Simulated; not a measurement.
# Bands by layer and vacuum level of bilayer T-CdCl2, part 2 of 2

Aim: the bands that angle-resolved photoemission would see on bilayer T-CdCl2, and the vacuum level.

DFT, PBEsol, plane-wave PAW, default files, scalar-relativistic (the session's first sound run).

So far, gap on the k-mesh (eV): step 2 (relaxing the atoms) 3.69.

## Step 3: Bands by layer (continued)

How the area divides among the shells (%):

| shell | 21.2 eV | 60 eV | 150 eV | 1486.7 eV | 5414.7 eV |
| --- | --- | --- | --- | --- | --- |
| Cl 3s | 0.0 | 5.5 | 19.4 | 14.2 | 29.7 |
| Cl 3p | 78.5 | 13.9 | 62.9 | 12.5 | 8.3 |
| Cd 5s | 0.0 | 0.1 | 0.4 | 0.7 | 2.8 |
| Cd 4d | 21.4 | 80.5 | 17.3 | 72.5 | 59.0 |

Cross sections used, in Mb an electron:

| shell | 21.2 eV | 60 eV | 150 eV | 1486.7 eV | 5414.7 eV |
| --- | --- | --- | --- | --- | --- |
| Cl 3s | - | 0.20 | 0.079 | 0.0012 | 5.8e-5 |
| Cl 3p | 2.7 | 0.18 | 0.088 | 3.8e-4 | 5.6e-6 |
| Cd 5s | 0.0084 | 0.029 | 0.012 | 3.6e-4 | 3.2e-5 |
| Cd 4d | 0.96 | 2.1 | 0.037 | 0.0026 | 4.5e-5 |

Regions along c: top from 13.9 to 20.0 Å, middle from 9.8 to 13.9 Å.

States with weight above 0.08 nearest the zero at K of the zone, within the window kept, -6.1 to 5.4 eV (levels that the program groups as degenerate share a row):

| E (eV) | weight, total | weight, top | weight, middle |
| --- | --- | --- | --- |
| -5.99 | 2.00 | 0.90 | 0.20 |
| -3.47 | 2.00 | 0.59 | 0.82 |
| -2.34 | 1.00 | 0.23 | 0.55 |
| -2.25 | 2.00 | 0.71 | 0.58 |
| -2.10 | 1.00 | 0.28 | 0.45 |
| -1.79 | 2.00 | 0.61 | 0.77 |
| -0.44 | 1.00 | 0.36 | 0.27 |
| -0.33 | 2.00 | 0.54 | 0.92 |
| -0.21 | 1.00 | 0.32 | 0.36 |
| 5.41 | 2.00 | 0.68 | 0.63 |

States with weight above 0.08 nearest the zero at Γ of the zone, within the window kept, -6.1 to 5.4 eV (levels that the program groups as degenerate share a row):

| E (eV) | weight, total | weight, top | weight, middle |
| --- | --- | --- | --- |
| -2.90 | 1.00 | 0.29 | 0.42 |
| -2.54 | 1.00 | 0.36 | 0.27 |
| -1.02 | 1.00 | 0.34 | 0.33 |
| -0.78 | 2.00 | 0.43 | 1.15 |
| -0.67 | 2.00 | 0.56 | 0.88 |
| -0.34 | 1.00 | 0.29 | 0.42 |
| -0.13 | 2.00 | 0.69 | 0.62 |
| -0.05 | 2.00 | 0.56 | 0.87 |
| 3.69 | 1.00 | 0.33 | 0.35 |
| 4.33 | 1.00 | 0.35 | 0.30 |

States with weight above 0.08 nearest the zero at M of the zone, within the window kept, -6.1 to 5.4 eV (levels that the program groups as degenerate share a row):

| E (eV) | weight, total | weight, top | weight, middle |
| --- | --- | --- | --- |
| -2.92 | 1.00 | 0.30 | 0.40 |
| -2.67 | 1.00 | 0.33 | 0.34 |
| -1.70 | 1.00 | 0.25 | 0.50 |
| -1.55 | 1.00 | 0.30 | 0.40 |
| -1.47 | 1.00 | 0.33 | 0.34 |
| -1.17 | 1.00 | 0.27 | 0.46 |
| -0.44 | 1.00 | 0.35 | 0.30 |
| -0.22 | 1.00 | 0.32 | 0.37 |
| -0.04 | 1.00 | 0.27 | 0.46 |
| -0.02 | 1.00 | 0.30 | 0.40 |

The largest force component on a free atom is 0.070 eV/Å. The relaxation held a dispersion term that this run leaves out, so the two needn't agree; the term doesn't enter the levels.

## Step 4: With spin–orbit coupling

This step: DFT, PBEsol, plane-wave PAW, default files, with spin-orbit coupling.

Spin–orbit coupling splits and shifts levels of heavy atoms, so the bands are solved again with spinors.

input.yaml

```yaml
crystal:
  lattice:
    - [3.8500000002, 0.0, 0.0]
    - [-1.9250000001, 3.3341978048, 0.0]
    - [0.0, 0.0, 23.73]
  atoms:
    - { symbol: Cl, position: [0.0, 0.0, 0.675623649] }
    - { symbol: Cd, position: [0.3333333333, 0.6666666667, 0.6163664424] }
    - { symbol: Cl, position: [0.6666666667, 0.3333333333, 0.5578218146] }
    - { symbol: Cl, position: [0.3333333333, 0.6666666667, 0.4421781854] }
    - { symbol: Cd, position: [0.6666666667, 0.3333333333, 0.3836335576] }
    - { symbol: Cl, position: [0.0, 0.0, 0.324376351] }
kpoints:
  mp_grid: { grid: [12, 12, 1] }
  band_path:
    path:
      - [0.3333333333333, 0.3333333333333, 0.0]
      - [0.0, 0.0, 0.0]
      - [0.5, 0.0, 0.0]
      - [0.3333333333333, 0.3333333333333, 0.0]
    npoints: 20
scf:
  occupations: { method: fermi_dirac, width: 0.02 }
  n_extra_bands: 20
hamiltonian:
  xc: pbesol
  pseudopotentials: { kind: paw_fr }
output:
  forces: true
  write_potential: true
  volumetric_format: []
  fatbands: true
magnetization:
  noncollinear: true
  spin_orbit: true
```

On the command line:

```
$ dft run input.yaml --threads 4 --pin off --max-ram 10240MiB --backend cpu --events-out ev --progress --plain --runs-dir out
```

The job ended after 3.2 min (4 threads of Arm Neoverse V1, shared host; peak memory 2.4 GiB).

This step gave:

```yaml
free_energy: -20623.1516 eV
fermi_energy: -0.2798 eV
gap_on_the_k_mesh: 3.687 eV
gap_on_the_path: 3.684 eV
least_direct_gap_on_the_path: 3.721 eV
valence_top_on_path: 0.0026 eV
ionisation_potential_upper_face: 7.887 eV
upper_vacuum_level_less_the_lowest_empty_level_kohn_sham_affinity: 4.200 eV
ionisation_potential_lower_face: 7.887 eV
```

Electronic bands along the path, in eV, zero at the valence-band maximum; v1 is the highest filled band, c1 the lowest empty one:

| point | v4 | v3 | v2 | v1 |
| --- | --- | --- | --- | --- |
| K | -0.32 | -0.32 | -0.21 | -0.21 |
| halfway | -0.28 | -0.28 | 0.00 | 0.00 |
| Γ | -0.07 | -0.07 | -0.03 | -0.03 |
| halfway | -0.11 | -0.11 | -0.05 | -0.05 |
| M | -0.06 | -0.06 | 0.00 | 0.00 |
| halfway | -0.19 | -0.19 | -0.07 | -0.07 |
| K | -0.32 | -0.32 | -0.21 | -0.21 |

Side by side:

| quantity | this run | base run | difference |
| --- | --- | --- | --- |
| ionisation potential, upper face (eV) | 7.8872 | 7.8929 | -0.00570 |
| upper vacuum level less the lowest empty level (Kohn–Sham affinity) (eV) | 4.2005 | 4.2022 | -0.00170 |
| gap on the k-mesh (eV) | 3.6867 | 3.6907 | -0.00408 |

## Step 5: Results

```json
{
 "ionisation potential": "7.89 eV",
 "electron affinity (Kohn–Sham)": "4.20 eV"
}
```

**Reading.** The valence top of bilayer T-CdCl2 lies 7.89 eV below the vacuum and the lowest empty level 4.20 eV without spin–orbit coupling (7.89 and 4.20 eV with it). The gap on the path is indirect, from a point between K and Γ to Γ. At 21.2 eV the valence spectrum has its highest listed peaks within 10.8 eV at 0.3 eV (Cl 3p), 1.3 eV (Cl 3p) and 6.2 eV (Cd 4d). At 1486.7 eV the valence spectrum has its highest listed peak within 13 eV at 6.2 eV (Cd 4d). The shell named is the one with most of the intensity, cross sections included, not always the one with most states there. In the main run, from 1486.7 eV towards hard X-rays the Cl 3s share grows by 16 points, as its cross section falls more slowly with photon energy than those of the shells it gains on. With spin-orbit coupling on, the ionisation potential stays within 0.02 eV. The in-plane lattice is the parent's, not this functional's own, and band edges are sensitive to such strain. Semilocal functionals put filled localised shells such as Cd 4d too near the top of the filled states. The affinity uses the Kohn–Sham gap, which is too small, so the true affinity is lower and the true ionisation potential usually higher.

[Logs are printed without paths, hosts, clocks, repeated set-up lines and the standing remarks that a program may print on its own settings, such as how far it seeks lower states.]

[Hosts, paths, dates, database ids (printed as entryN), source tags and the programs' standing remarks are cut or masked in the printed files.]

[Maps of the electrostatic potential energy from the program leave out the sawtooth potential of an applied field or a dipole correction, so their vacuum need not be flat; work functions include it.]
